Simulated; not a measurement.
# Calculated records

### The (100) face of hcp Os (12-atom slab): surface electronic structure

The cell holds 12 atoms: 12 Os. Cell: a = 2.734 Å, b = 4.320 Å, c = 28.628 Å, α = 90.0°, β = 90.0°, γ = 90.0°. It derives from Os. How the cell was made: stoichiometric; both faces alike.; then relaxed. Regions: L1, 1 atom (1 Os); L2, 1 atom (1 Os); L3, 1 atom (1 Os); mid, 4 atoms (4 Os); rest, 5 atoms (5 Os). Vacuum lies along c.

* method: DFT, PBEsol, plane-wave PAW, default files, scalar-relativistic
* program: unnamed code
* settings of one run: cutoff 420 eV, 14×10×1 k-mesh, Fermi-Dirac occupations, smearing width 0.05 eV, photon energies (21.2, 150, 250, 1486.7, 9251.7) eV, gaussian fwhm 0.15 eV, lorentzian fwhm at zero 0.2 eV, lorentzian slope 0.03 eV per eV, sample temperature 300 K, light unpolarised, analyser angle 54.7 deg from the beam (unpolarised) or the polarisation (linear), emission gaussian fwhm 0.5 eV, emission angle 60 deg from the normal, DOS method Gaussian, spectral half width 0.2 eV, supercell matrix ([1, 0, 0], [0, 1, 0], [0, 0, 1]), primitive lattice ([2.7341, 0.0, 0.0], [0.0, 4.3197, 0.0], [0.0, 0.0, 28.628267]) Å, paw
* cost: 2 runs, 2.7 min in all on 4 threads of Arm Neoverse V1, shared host (the runs of this entry)
* notes: The program’s warnings: gradients without spin orbit and xc potential rough in thin density. Spin–orbit coupling is left out, which matters for the heavy atoms here.
* work function: 5.19 eV
* Os 5d centre of the filled part above −10 eV, from the plotted curve, middle: -3.81 eV
* Os 5d centre of the filled part above −10 eV, from the plotted curve, layer 1: -3.05 eV
* Os 5d centre of the filled part above −10 eV, from the plotted curve, layer 3: -4.03 eV

The Fermi level of the (100) face of hcp Os (12-atom slab) lies 5.19 eV below the vacuum. Only the strongest levels a point were stored, too few to count surface states.

[Hosts, paths, dates, database ids (printed as entryN), source tags and the programs' standing remarks are cut or masked in the printed files.]

[Maps of the electrostatic potential energy from the program leave out the sawtooth potential of an applied field or a dipole correction, so their vacuum need not be flat; work functions include it.]
